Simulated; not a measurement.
## Second-order optical response of CdHClO

How strongly does CdHClO double the frequency of light?

Program: an electronic-structure code. Level of theory: DFT, PBE, plane-wave PAW, default files, scalar-relativistic, independent-particle optical response without local fields. Results are calculated unless marked as measured.

### Step 1. The structure

The cell holds 4 atoms: 1 Cd, 1 Cl, 1 O and 1 H. Cell: a = 3.665 Å, b = 3.665 Å, c = 30.689 Å, α = 90.0°, β = 90.0°, γ = 60.0°. It derives from CdHClO. One layer cut from layered CdHClO. Vacuum lies along c. The height across the vacuum is the one that the program set for its solve, not the one typed.

### Step 2. Relaxation

Spectra hang on bond lengths, so the cell is first brought to its minimum.

This step: DFT, PBE, plane-wave PAW, default files, scalar-relativistic, relaxation.

input.yaml

```yaml
crystal:
  lattice:
    - [3.6648, 0.0, 0.0]
    - [1.8324, 3.1738099, 0.0]
    - [0.0, 0.0, 19.44460935]
  atoms:
    - { symbol: Cd, position: [0.0, 0.0, 0.49803225] }
    - { symbol: Cl, position: [0.33333333, 0.33333333, 0.41142508] }
    - { symbol: O, position: [0.66666667, 0.66666667, 0.54080181] }
    - { symbol: H, position: [0.66666667, 0.66666667, 0.58857492] }
  periodic: [true, true, false]
kpoints:
  mp_grid: { grid: [8, 8, 1] }
scf:
  occupations: { method: fermi_dirac, width: 0.05 }
hamiltonian:
  xc: pbe
  pseudopotentials: { kind: paw }
output:
  forces: true
  stress: true
relax:
  f_tol: 0.02
  max_steps: 50
  cell: {}
```

On the command line:

```bash
> dft run input.yaml --threads 4 --pin off --max-ram 8192MiB --backend cpu --events-out ev --progress --plain --runs-dir out
```

Numbers of over 12 decimals in the logs are rounded to 6 here.

The log of the run:

```text
[...]
cell:  # Å, volume = 368.4818 Å³
    - [3.723487, 0, 0]
    - [1.861743, 3.224634, 0]
    - [0, 0, 30.689219]
  atoms:
    - { symbol: Cd, position: [6.0213922465375174e-18, 4.9150498451543675e-17, 0.310482] }
    - { symbol: Cl, position: [0.333333, 0.333333, 0.261037] }
    - { symbol: O, position: [0.666667, 0.666667, 0.344326] }
    - { symbol: H, position: [0.666667, 0.666667, 0.375955] }
[key lines of the parts left out:]
SCF converged after 7 iterations
Free energy (F): -9918.906415 eV
Fermi energy:    -4.849330 eV
P = ½ c Tr σ = 0.0061 N/m
```

Wall time 16 s (4 threads of Intel Xeon Platinum 8259CL at 2.50GHz (Skylake/Cascade Lake), shared host); peak memory 0.68 GiB; 58 s of CPU time.

With the open boundary the program solves in a cell lengthened to 30.7 Å along the normal; volumes below are of that cell.

Relaxation path:

```
step  energy less that of the first step (eV)  largest force component (eV/Å)  volume (Å³)
   1                                   0.0000                          2.4522       356.96
   2                                  -0.2293                          0.5373       360.69
   3                                  -0.2391                          0.1193       364.74
   4                                  -0.2392                          0.0175       366.84
   5                                  -0.2390                          0.0152       367.61
  6*                                  -0.2432                          0.0167       367.61
   7                                  -0.2430                          0.0044       368.48
  8*                                  -0.2433                          0.0046       368.48
```

Relaxation steps marked * repeat the geometry before them on a plane-wave basis chosen anew for their cell, so energy and pressure can jump there.

The run keeps the 6 symmetry operations that it works with, so distortions that break them were not tested.

```
cell as run  before  after  change
      a (Å)   3.665  3.723  +1.6 %
      b (Å)   3.665  3.723  +1.6 %
```

The atoms that moved most (Å, along periodic axes as changes of fractional coordinates times the final cell, across vacuum about the mean position):

```
atom     dx     dy      dz  length
 Cd1  0.000  0.000  -0.156   0.156
  H4  0.000  0.000   0.093   0.093
  O3  0.000  0.000   0.051   0.051
 Cl2  0.000  0.000   0.011   0.011
```

The relaxed structure:

```xyz
4
Lattice="3.7235 0.0000 0.0000 1.8617 3.2246 0.0000 0.0000 0.0000 30.6892" Properties=species:S:1:pos:R:3
Cd    0.0000    0.0000    9.5284
Cl    1.8617    1.0749    8.0110
O     3.7235    2.1498   10.5671
H     3.7235    2.1498   11.5378
```

The relaxation ends with a largest force component of 0.0046 eV/Å.

### Step 3. Ground state and bands

The self-consistent density comes first; it also tells whether there is a gap, which decides the occupations and the need for a Drude term.

This step: DFT, PBE, plane-wave PAW, default files, scalar-relativistic, ground state.

input.yaml

```yaml
crystal:
  lattice:
    - [3.723486505, 0.0, 0.0]
    - [1.8617432525, 3.224633904, 0.0]
    - [0.0, 0.0, 30.6892188704]
  atoms:
    - { symbol: Cd, position: [0.0, 0.0, 0.3104816964] }
    - { symbol: Cl, position: [0.3333333333, 0.3333333333, 0.2610370799] }
    - { symbol: O, position: [0.6666666667, 0.6666666667, 0.3443262109] }
    - { symbol: H, position: [0.6666666667, 0.6666666667, 0.3759549767] }
  periodic: [true, true, false]
kpoints:
  mp_grid: { grid: [8, 8, 1] }
  band_path:
    path:
      - [0.0, 0.0, 0.0]
      - [0.0, -0.5, 0.0]
      - [0.33333333, -0.33333333, 0.0]
      - [0.0, 0.0, 0.0]
    npoints: 20
scf:
  occupations: { method: fermi_dirac, width: 0.05 }
  n_extra_bands: 8
hamiltonian:
  xc: pbe
  pseudopotentials: { kind: paw }
output:
  forces: true
  stress: true
  populations: true
  write_bands: true
```

The log of the run:

```text
[...]
Crystal: 4 atoms, lattice volume = 368.482 Å³
Basis set: ecut = 420 eV, 7243 PW (Γ), exchange–correlation on 50×50×432 points (8 copies of the dense FFT grid, shifted against one another)
Bands: 25, of which v1, the nominal top of the filled ones, is band 17 counted from 1 (16 counted from 0)
[...]
k-points: 10 of 64 (time reversal used)
[...]
SCF 1 converged in 8 iterations: F = -9918.906415 eV  dr2 = 2.14e-8
[...]
SCF converged after 8 iterations
Free energy (F): -9918.906415 eV
[...]
Fermi energy:    -4.849439 eV
[...]
```

Elapsed: 7.8 s, on 4 threads; peak memory 0.82 GiB; 29 s of CPU time.

This step gave:

* free energy: -9918.9064 eV
* Fermi energy: -4.849 eV
* gap by band count: 2.563 eV
* electrons: 34
* symmetry operations: 6
* gap on the k-mesh: 2.563 eV
* gap on the path: 2.563 eV
* least direct gap on the path: 2.563 eV

There is a gap, 2.56 eV on the path.

### Step 4. Spectrum

With the density converged, the vertical transitions are summed over the zone.

This step: DFT, PBE, plane-wave PAW, default files, scalar-relativistic, independent-particle optical response without local fields.

input.yaml, the sections that differ from step 3:

```yaml
kpoints:
  mp_grid: { grid: [8, 8, 1] }
scf:
  occupations: { method: fixed }
output:
  optics:
    e_range: [0, 15]
    de: 0.05
    sigma: 0.1
    nscf_kmesh: { grid: [15, 15, 1] }
    bands: { spectra_wanted_up_to: 15 }
# crystal, hamiltonian: as in step 3
```

The log of the run:

```text
[...]
Crystal: 4 atoms, lattice volume = 368.482 Å³
Basis set: ecut = 420 eV, 7243 PW (Γ)
Bands: 21, of which v1, the nominal top of the filled ones, is band 17 counted from 1 (16 counted from 0)
Symmetry: 6 space group operations
[...]
k-points: 10 of 64 (time reversal used)
[...]
SCF iter   1: F=—  HF=-9918.906955 eV  |F-HF|=—  |Δ(HF+E_count)|=         —  Δρ=1.11e-3  dr2=6.31e-3  ethr=1.77e-3  ⟨swp⟩=6.3  Hψ=1019  notcnv=0  defer=20
[...]
SCF iter  11: F=-9918.906492 eV  HF=-9918.906492 eV  |F-HF|=4.91e-11  |Δ(HF+E_count)|=  1.27e-11  Δρ=3.01e-8  dr2=1.46e-12  ethr=1.00e-12  ⟨swp⟩=15.8  Hψ=1203  notcnv=0
SCF 1 converged in 11 iterations: F = -9918.906492 eV  dr2 = 1.46e-12
[...]
NSCF: frozen V_eff on 27 k-points
[...]
output.optics: what the bands over the 73 summed would add to eps1, eps2 and the energy-loss function is held between a lower and an upper bound (7 Lanczos steps). eps1, eps2 and their loss function (loss_summed_bands) are given on every row as the summed bands alone make them. Along an axis, on a row where the two bounds hold the loss function to about 1 % of the greater of itself and 0.5 % of |1/eps|, its cell (loss_completed) is given, with the completed eps1 and eps2 that it is formed of (a cell that is left empty reads nan in the table and null in the record). The two bounds hold it so along every axis on all 301 rows up to 15.000 eV. [rest of the remark cut]
SCF converged after 11 iterations
Free energy (F): -9918.906492 eV
[...]
Internal energy: -9918.906492 eV  (E = F + TS)
E sigma→0 (E₀):  -9918.906492 eV
Fermi energy:    -6.177791 eV
[...]
--- Band table (eV; the first three rows and the last of 10) ---
  k-point 0: bands = [... 13 lower, -7.0783, -7.0783, -6.1778, -6.1778, -3.6144 (-3.6144°), -1.9096 (-1.9263°), -1.3038, -0.3426]
  k-point 1: bands = [... 13 lower, -7.3011, -7.1649, -6.5240, -6.2164, -3.2314 (-3.2314°), -1.6604 (-1.6801°), -1.0737, -0.0694]
  k-point 2: bands = [... 13 lower, -7.6050, -7.4076, -7.0097, -6.2744, -2.3867 (-2.3867°), -1.0313 (-1.0425°), -0.4575, 0.5333]
  k-point 9: bands = [... 13 lower, -8.3569, -7.9558, -7.2629, -6.4437, -0.5065, 0.5803 (0.5803°), 1.4474, 2.4935]
  ° read free of the cell's end (the report's vacuum.weakly_bound_levels)
```

Wall time 41 s (4 threads); peak memory 1.4 GiB; 2.6 min of CPU time.

This step gave:

* static polarisability along x: 1.223 Å
* onset (0.5 % absorbance, or the direct gap if higher): 3.378 eV
* strongest absorbance peak: 11.61 eV
* peak absorbance: 10.74 %
* least direct gap on the mesh: 2.563 eV
* bands summed: 73
* spectra valid up to: 21.11 eV
* program's estimate of the k-sum error in Im epsilon: 0.06 %
* electrons in the f-sum: 12.88

The absorbance of the free sheet, E ∥ x or y has structure finer than the step of the table below, so its rows give means over 0.5 eV, whole bins alone (the curve runs from 0 to 15 eV). Peaks (eV: height): 6.75: 8.21, 7.90: 8.42, 9.60: 7.93, 11.25: 9.68, 11.60: 10.7, 14.50: 6.88.

Absorbance of the free sheet, E ∥ x or y against photon energy; means over each step:

```
photon energy (eV)  absorbance of the free sheet, E ∥ x or y (%)
               2.0                                             0
               2.5                                        0.0194
               3.0                                         0.149
               3.5                                          1.35
               4.0                                          1.91
               4.5                                          1.85
               5.0                                          2.06
               5.5                                          3.31
               6.0                                          4.93
               6.5                                          6.60
               7.0                                          7.09
               7.5                                          7.47
               8.0                                          7.76
               8.5                                          5.38
               9.0                                          4.49
               9.5                                          6.22
              10.0                                          6.71
              10.5                                          8.33
              11.0                                          8.97
              11.5                                          9.65
              12.0                                          9.87
              12.5                                          6.25
              13.0                                          5.23
              13.5                                          5.45
              14.0                                          5.25
              14.5                                          6.10
```

### Step 5. Second-order susceptibility

Perturbation theory gives the static χ(2) as a third derivative of the energy, with local fields and without empty bands; it vanishes with a centre of inversion.

This step: DFT, PBE, plane-wave PAW, default files, scalar-relativistic, static second-order response by perturbation theory.

input.yaml, as its differences from that of step 4:

```diff
@@ -18,8 +18,3 @@
   pseudopotentials: { kind: paw }
-output:
-  optics:
-    e_range: [0, 15]
-    de: 0.05
-    sigma: 0.1
-    nscf_kmesh: { grid: [15, 15, 1] }
-    bands: { spectra_wanted_up_to: 15 }
+dielectric:
+  raman: true
```

The log of the run:

```text
[...]
Crystal: 4 atoms, lattice volume = 368.482 Å³
Basis set: ecut = 420 eV, 7243 PW (Γ), exchange–correlation on 50×50×432 points (8 copies of the dense FFT grid, shifted against one another)
Bands: 21, of which v1, the nominal top of the filled ones, is band 17 counted from 1 (16 counted from 0)
[...]
k-points: 21 of 64 (irreducible under 2 space group operations, time reversal used)
[...]
SCF 1 converged in 10 iterations: F = -9918.906415 eV  dr2 = 2.88e-11
[...]
DFPT response loops at Γ: preconditioner auto → none (the input reference at scf.mixing.eps_inf says where Resta's filter doesn't serve); β = 0.50; Broyden in place of MSR1
[...]
Bands: 18, of which v1, the nominal top of the filled ones, is band 17 counted from 1 (16 counted from 0)
k-points: 20 of 64 (irreducible under 2 space group operations, time reversal used)
[...]
SCF 1 converged in 7 iterations: F = -9918.901618 eV  dr2 = 3.53e-11
[...]
SCF converged after 10 iterations
Free energy (F): -9918.906415 eV
[...]
Fermi energy:    -6.177831 eV
[...]
ε∞ (high-frequency dielectric tensor):
[...]
α∞ (the layer's polarisability for a field applied outside it; Å, Gaussian; ε∞ is over the cell's 30.689 Å):
[...]
solved inside a basis spanned on kpoints, on 8×8×1 k-points: ε∞ is read to err by 2.2e-3, Z* by 2.2e-2 e (field_mesh: kpoints solves on kpoints); Z* is corrected for what the basis lacks
[...]
```

Run time: 2.2 min. Hardware: 4 threads; peak memory 2 GiB; 8.4 min of CPU time.

Read-outs, printed or worked out from the files:

```
largest chi(2) component at low energy : 2.230 nm pm/V
```

Static second-order susceptibility; symmetry ties some of these components together, cell value times cell height. Chi2, by row:

```
component  χ(2) (nm·pm/V)
      xxy           -0.96
      xxz           -2.23
      yyy            0.96
      yyz           -2.23
      zzz           -0.49
```

### Step 6. Results

```json
{
 "gap on the path": "2.56 eV",
 "least direct gap on the path": "2.56 eV",
 "static polarisability along x": "1.22 Å",
 "onset (0.5 % absorbance, or the direct gap if higher)": "3.38 eV",
 "strongest absorbance peak": "11.6 eV",
 "peak absorbance": "10.7 %",
 "largest chi(2) component at low energy (second-order susceptibility)": "2.23 nm pm/V"
}
```

The largest component at low energy is 2.23 nm pm/V. In the base spectrum excitons and phonon-assisted transitions are missing, and so are local fields; PBE gaps are as a rule too small, which pulls the onset down and the polarisability up. In the base run ε includes the program's bounded estimate of what the bands above those summed add. In the base run the cell is 30.7 Å high, and the in-plane polarisability is (ε − 1) times that height over 4π; a run in another cell uses its own height.

[Logs are printed without paths, hosts, clocks, repeated set-up lines and the standing remarks that a program may print on its own settings, such as how far it seeks lower states.]

[Hosts, paths, dates, database ids (printed as entryN), source tags and the programs' standing remarks are cut or masked in the printed files.]
